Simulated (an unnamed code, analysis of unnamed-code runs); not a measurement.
## Can an added electron hop between Cr atoms in CrPO4 (Cmcm)?

Aim: the energy barrier that a trapped electron meets when it moves from one Cr atom to another one nearby in CrPO4 (Cmcm). The model is a cell of 96 host atoms.

Program: the unnamed code. Level of theory: plane-wave PAW DFT, PBEsol+U; relaxation of all atoms of a supercell at fixed charge in a uniform background; PAW set soft_1. Results are calculated unless marked as measured.

Report form: the programs' logs are mostly left out.

**1. The starting structure**

The cell holds 96 atoms: 16 Cr, 16 P and 64 O. Cell: a = 11.205 Å, b = 11.205 Å, c = 11.205 Å, α = 124.9°, β = 91.8°, γ = 113.3°. It derives from CrPO4 (space group Cmcm). Nearest the centre at fractional (0.625, 0.375, 0.500): O69 at 1.32 Å, O86 at 1.32 Å, P27 at 2.16 Å, P24 at 2.16 Å, O59 at 2.31 Å, O56 at 2.31 Å, Cr15 at 2.34 Å, Cr14 at 2.34 Å.

Hubbard terms: Cr d 4.5 eV. They were chosen, not fitted, to curb self-interaction in the shells named, the trial site's among them. The two sites are Cr14 and Cr15. The cell's shortest repeat is 10.4 Å. The host's moments were started antiferromagnetic in the unit cell, high spin; both sites carry the same spin direction.

**2. The cell without the carrier**

The neutral cell is relaxed first, from small random displacements, so that bond lengths and moments with the carrier can be set beside those of a relaxed cell without it.

The input, neutral.relax/input.yaml:

```yaml
crystal:
  lattice:
    - [-5.17847984, 7.79716018, 6.16009111]
    - [5.17847984, -7.79716015, 6.16009108]
    - [5.17847984, 7.79716015, -6.16009108]
  atoms:
    - { symbol: Cr, position: [0.0, 0.0, 0.0], spin: 3.0 }
    - { symbol: Cr, position: [0.0, 0.5, 0.5], spin: 3.0 }
    - { symbol: Cr, position: [0.25, 0.25, 0.5], spin: 3.0 }
[... 1 atom line left out ...]
    - { symbol: Cr, position: [0.5, 0.0, 0.5], spin: 3.0 }
[... 2 atom lines left out ...]
    - { symbol: Cr, position: [0.75, 0.75, 0.5], spin: 3.0 }
[... 4 atom lines left out ...]
    - { symbol: Cr, position: [0.5, 0.0, 0.0], spin: -3.0 }
    - { symbol: Cr, position: [0.5, 0.5, 0.5], spin: -3.0 }
    - { symbol: Cr, position: [0.75, 0.25, 0.5], spin: -3.0 }
    - { symbol: Cr, position: [0.75, 0.75, 0.0], spin: -3.0 }
[... 2 atom lines left out ...]
    - { symbol: P, position: [0.299601, 0.125, 0.674601] }
[... 1 atom line left out ...]
    - { symbol: P, position: [0.549601, 0.375, 0.174601] }
[... 1 atom line left out ...]
    - { symbol: P, position: [0.799601, 0.125, 0.174601] }
    - { symbol: P, position: [0.799601, 0.625, 0.674601] }
[... 2 atom lines left out ...]
    - { symbol: P, position: [0.450399, 0.125, 0.325399] }
    - { symbol: P, position: [0.450399, 0.625, 0.825399] }
    - { symbol: P, position: [0.700399, 0.375, 0.825399] }
[... 2 atom lines left out ...]
    - { symbol: P, position: [0.950399, 0.625, 0.325399] }
[... 2 atom lines left out ...]
    - { symbol: O, position: [0.389811, 0.001738, 0.141549] }
    - { symbol: O, position: [0.389811, 0.501738, 0.641549] }
    - { symbol: O, position: [0.639811, 0.251738, 0.641549] }
[... 7 atom lines left out ...]
    - { symbol: O, position: [0.610189, 0.498262, 0.358451] }
[... 1 atom line left out ...]
    - { symbol: O, position: [0.860189, 0.248262, 0.358451] }
    - { symbol: O, position: [0.860189, 0.748262, 0.858451] }
[... 2 atom lines left out ...]
    - { symbol: O, position: [0.360189, 0.001738, 0.611928] }
[... 1 atom line left out ...]
    - { symbol: O, position: [0.610189, 0.251738, 0.111928] }
    - { symbol: O, position: [0.610189, 0.751738, 0.611928] }
[... 1 atom line left out ...]
    - { symbol: O, position: [0.860189, 0.501738, 0.611928] }
[... 2 atom lines left out ...]
    - { symbol: O, position: [0.389811, 0.248262, 0.388072] }
[... 1 atom line left out ...]
    - { symbol: O, position: [0.639811, 0.498262, 0.888072] }
    - { symbol: O, position: [0.639811, 0.998262, 0.388072] }
[... 1 atom line left out ...]
    - { symbol: O, position: [0.889811, 0.748262, 0.388072] }
[... 2 atom lines left out ...]
    - { symbol: O, position: [0.355892, 0.479177, 0.376715] }
[... 1 atom line left out ...]
    - { symbol: O, position: [0.605892, 0.229177, 0.376715] }
    - { symbol: O, position: [0.605892, 0.729177, 0.876715] }
    - { symbol: O, position: [0.855892, 0.479177, 0.876715] }
[... 1 atom line left out ...]
    - { symbol: O, position: [0.102461, 0.479177, 0.623285] }
[... 1 atom line left out ...]
    - { symbol: O, position: [0.352461, 0.229177, 0.623285] }
[... 3 atom lines left out ...]
    - { symbol: O, position: [0.852461, 0.229177, 0.123285] }
    - { symbol: O, position: [0.852461, 0.729177, 0.623285] }
[... 2 atom lines left out ...]
    - { symbol: O, position: [0.394108, 0.270823, 0.123285] }
[... 1 atom line left out ...]
    - { symbol: O, position: [0.644108, 0.020823, 0.123285] }
    - { symbol: O, position: [0.644108, 0.520823, 0.623285] }
    - { symbol: O, position: [0.894108, 0.270823, 0.623285] }
[... 3 atom lines left out ...]
    - { symbol: O, position: [0.397539, 0.020823, 0.376715] }
    - { symbol: O, position: [0.397539, 0.520823, 0.876715] }
[... 3 atom lines left out ...]
    - { symbol: O, position: [0.897539, 0.520823, 0.376715] }
basis:
  ecutwfc: 420
  xc_grid: 2
hamiltonian:
  xc: pbesol
  hubbard:
    sites: [{ species: Cr, l: d, u_eff: 4.5 }]
    projectors: ortho-atomic
  pseudopotentials: { kind: paw, paw: { folder: soft_1 }, xc_functional: pbe }
kpoints:
  mp_grid: { grid: [1, 1, 1] }
magnetization:
  spin_polarized: true
  initial_magnetization: 0
  spin_locking: { lock_magnetization: hard }
scf:
  occupations: { method: fermi_dirac, width: 0.01 }
  max_iter: 120
  lower_state_search: "off"
output:
  forces: true
relax:
  f_tol: 0.02
  max_steps: 70
  random_displacement: { amplitude: 0.04, seed: 6425 }
checkpoint:
  write: "../neutral.relax.run"
  compress: false
  write_wavefunctions: true
  write_every: 100000
```

The run is started by

```bash
$ dft run input.yaml --threads 8 --pin off --max-ram 18841MiB --backend cpu --events-out ev --progress --plain --runs-dir out
```

Run time: 77 s. Hardware: 8 threads of Arm Neoverse V1, shared host; peak memory 2.8 GiB; 9.6 min of CPU time.

The largest displacement from an ideal site is 0.003 Å.

**3. The electron on the first site**

The nearest neighbour or neighbours of the site start displaced and the site's starting moment is changed by the carrier's spin, since a carrier doesn't trap itself in the undistorted lattice.

The input, A.relax/input.yaml:

```yaml
crystal:
  lattice:
    - [-5.17847984, 7.79716018, 6.16009111]
    - [5.17847984, -7.79716015, 6.16009108]
    - [5.17847984, 7.79716015, -6.16009108]
  atoms:
    - { symbol: Cr, position: [-0.000342, 8.7e-05, 7.1e-05], spin: 3.0 }
    - { symbol: Cr, position: [-0.000342, 0.50009, 0.500056], spin: 3.0 }
    - { symbol: Cr, position: [0.249676, 0.250106, 0.500103], spin: 3.0 }
[... 1 atom line left out ...]
    - { symbol: Cr, position: [0.499701, 0.000109, 0.500087], spin: 3.0 }
[... 2 atom lines left out ...]
    - { symbol: Cr, position: [0.749681, 0.750125, 0.500102], spin: 3.0 }
[... 4 atom lines left out ...]
    - { symbol: Cr, position: [0.499647, 8.9e-05, 7.8e-05], spin: -3.0 }
    - { symbol: Cr, position: [0.499666, 0.500106, 0.500099], spin: -4.0 }
    - { symbol: Cr, position: [0.749672, 0.250114, 0.500067], spin: -3.0 }
    - { symbol: Cr, position: [0.749666, 0.750102, 9.3e-05], spin: -3.0 }
[... 2 atom lines left out ...]
    - { symbol: P, position: [0.299401, 0.125112, 0.674763] }
[... 1 atom line left out ...]
    - { symbol: P, position: [0.549329, 0.375082, 0.174766] }
[... 1 atom line left out ...]
    - { symbol: P, position: [0.799307, 0.12506, 0.174747] }
    - { symbol: P, position: [0.799343, 0.62509, 0.674765] }
[... 2 atom lines left out ...]
    - { symbol: P, position: [0.449995, 0.125113, 0.325394] }
    - { symbol: P, position: [0.449971, 0.625089, 0.825417] }
    - { symbol: P, position: [0.700019, 0.37512, 0.825398] }
[... 2 atom lines left out ...]
    - { symbol: P, position: [0.949995, 0.625126, 0.325409] }
[... 2 atom lines left out ...]
    - { symbol: O, position: [0.389287, 0.002, 0.141602] }
    - { symbol: O, position: [0.382829, 0.50203, 0.649966] }
    - { symbol: O, position: [0.639322, 0.252014, 0.641615] }
[... 7 atom lines left out ...]
    - { symbol: O, position: [0.616487, 0.498181, 0.350218] }
[... 1 atom line left out ...]
    - { symbol: O, position: [0.860002, 0.248198, 0.358534] }
    - { symbol: O, position: [0.860004, 0.74821, 0.858551] }
[... 2 atom lines left out ...]
    - { symbol: O, position: [0.360051, 0.001975, 0.6123] }
[... 1 atom line left out ...]
    - { symbol: O, position: [0.61001, 0.251973, 0.112328] }
    - { symbol: O, position: [0.616524, 0.766809, 0.618883] }
[... 1 atom line left out ...]
    - { symbol: O, position: [0.86003, 0.50199, 0.612308] }
[... 2 atom lines left out ...]
    - { symbol: O, position: [0.382832, 0.233406, 0.381339] }
[... 1 atom line left out ...]
    - { symbol: O, position: [0.639342, 0.498228, 0.887874] }
    - { symbol: O, position: [0.639347, 0.998243, 0.387872] }
[... 1 atom line left out ...]
    - { symbol: O, position: [0.889349, 0.748271, 0.387896] }
[... 2 atom lines left out ...]
    - { symbol: O, position: [0.346393, 0.477859, 0.369043] }
[... 1 atom line left out ...]
    - { symbol: O, position: [0.605424, 0.229286, 0.37665] }
    - { symbol: O, position: [0.605403, 0.729255, 0.876702] }
    - { symbol: O, position: [0.855453, 0.479294, 0.876663] }
[... 1 atom line left out ...]
    - { symbol: O, position: [0.102236, 0.479249, 0.623455] }
[... 1 atom line left out ...]
    - { symbol: O, position: [0.352289, 0.229238, 0.623456] }
[... 3 atom lines left out ...]
    - { symbol: O, position: [0.852169, 0.229193, 0.123448] }
    - { symbol: O, position: [0.852218, 0.729225, 0.623466] }
[... 2 atom lines left out ...]
    - { symbol: O, position: [0.393898, 0.270906, 0.12349] }
[... 1 atom line left out ...]
    - { symbol: O, position: [0.643877, 0.020905, 0.123491] }
    - { symbol: O, position: [0.652922, 0.522308, 0.63113] }
    - { symbol: O, position: [0.893922, 0.270958, 0.623478] }
[... 3 atom lines left out ...]
    - { symbol: O, position: [0.397145, 0.020915, 0.376632] }
    - { symbol: O, position: [0.397084, 0.520904, 0.876663] }
[... 3 atom lines left out ...]
    - { symbol: O, position: [0.8971, 0.52093, 0.376646] }
total_charge: -1
basis:
  ecutwfc: 420
  xc_grid: 2
hamiltonian:
  xc: pbesol
  hubbard:
    sites: [{ species: Cr, l: d, u_eff: 4.5 }]
    projectors: ortho-atomic
  pseudopotentials: { kind: paw, paw: { folder: soft_1 }, xc_functional: pbe }
kpoints:
  mp_grid: { grid: [1, 1, 1] }
magnetization:
  spin_polarized: true
  initial_magnetization: -1
  spin_locking: { lock_magnetization: hard }
scf:
  occupations: { method: fermi_dirac, width: 0.01 }
  max_iter: 120
  lower_state_search: "off"
output:
  forces: true
relax:
  f_tol: 0.015
  max_steps: 70
  escape_saddle: false
checkpoint:
  write: "../A.relax.run"
  compress: false
  write_wavefunctions: true
  write_every: 100000
```

The job ended after 2.2 min (8 threads; peak memory 2.8 GiB).

Relaxation path:

```csv
step,energy less that of the first step (eV),largest force component (eV/Å)
1,0.0000,3.2987
2,-0.4396,1.5920
3,-0.6210,0.2090
4,-0.6249,0.0652
5,-0.6264,0.0492
6,-0.6266,0.0168
7,-0.6264,0.0402
8,-0.6267,0.0033
```

Relaxation step 7 was tried and not accepted.

The atoms that moved most (Å):

```csv
atom,dx,dy,dz,length
O67,0.000,0.071,0.033,0.078
O86,0.000,-0.071,-0.033,0.078
P21,-0.007,0.017,0.069,0.072
P27,-0.007,-0.016,-0.069,0.072
P22,0.007,0.016,0.069,0.072
P28,0.006,-0.017,-0.069,0.071
O45,0.015,0.048,0.046,0.068
O36,-0.016,-0.048,-0.046,0.068
```

The moves above count from the input, in which the site's nearest neighbours were already displaced; the distances below compare with the cell without the carrier.

Distances from Cr14 without and with the electron:

```csv
atom,without (Å),with (Å)
O86,1.94,1.99
O67,1.94,1.99
O54,2.04,2.18
O59,2.04,2.18
O36,2.04,2.18
O45,2.04,2.18
```

The largest changes of the moments are -0.58 μB on Cr14, -0.09 μB on Cr13 and -0.04 μB on Cr5. The largest part sits on the chosen site.

**4. The electron on the second site**

The same start is made on the second site, to get the end of the hop.

The input, B.relax/input.yaml:

```yaml
crystal:
  lattice:
    - [-5.17847984, 7.79716018, 6.16009111]
    - [5.17847984, -7.79716015, 6.16009108]
    - [5.17847984, 7.79716015, -6.16009108]
  atoms:
    - { symbol: Cr, position: [-0.000342, 8.7e-05, 7.1e-05], spin: 3.0 }
    - { symbol: Cr, position: [-0.000342, 0.50009, 0.500056], spin: 3.0 }
[... 12 atom lines left out ...]
    - { symbol: Cr, position: [0.749672, 0.250114, 0.500067], spin: -4.0 }
[... 8 atom lines left out ...]
    - { symbol: P, position: [0.799343, 0.62509, 0.674765] }
[... 2 atom lines left out ...]
    - { symbol: P, position: [0.449995, 0.125113, 0.325394] }
[... 31 atom lines left out ...]
    - { symbol: O, position: [0.38932, 0.248227, 0.387875] }
[... 9 atom lines left out ...]
    - { symbol: O, position: [0.596413, 0.227906, 0.369019] }
[... 16 atom lines left out ...]
    - { symbol: O, position: [0.643911, 0.520928, 0.623499] }
[... 9 atom lines left out ...]
    - { symbol: O, position: [0.8971, 0.52093, 0.376646] }
total_charge: -1
basis:
  ecutwfc: 420
  xc_grid: 2
hamiltonian:
  xc: pbesol
  hubbard:
    sites: [{ species: Cr, l: d, u_eff: 4.5 }]
    projectors: ortho-atomic
  pseudopotentials: { kind: paw, paw: { folder: soft_1 }, xc_functional: pbe }
kpoints:
  mp_grid: { grid: [1, 1, 1] }
magnetization:
  spin_polarized: true
  initial_magnetization: -1
  spin_locking: { lock_magnetization: hard }
scf:
  occupations: { method: fermi_dirac, width: 0.01 }
  max_iter: 120
  lower_state_search: "off"
output:
  forces: true
relax:
  f_tol: 0.015
  max_steps: 70
  escape_saddle: false
checkpoint:
  write: "../B.relax.run"
  compress: false
  write_wavefunctions: true
  write_every: 100000
```

Elapsed: 2.2 min, on 8 threads; peak memory 2.8 GiB; 16 min of CPU time.

Distances from Cr15 without and with the electron:

```csv
atom,without (Å),with (Å)
O87,1.94,1.99
O69,1.94,1.99
O47,2.04,2.18
O56,2.04,2.18
O62,2.04,2.18
O37,2.04,2.18
```

The largest changes of the moments are -0.58 μB on Cr15, -0.09 μB on Cr16 and -0.04 μB on Cr8. The largest part sits on the chosen site.

(Part 1 of 2 ends here.)

[Logs are printed without paths, hosts, clocks, repeated set-up lines and the standing remarks that a program may print on its own settings, such as how far it seeks lower states.]

[Hosts, paths, dates, database ids (printed as entryN), source tags and the programs' standing remarks are cut or masked in the printed files.]
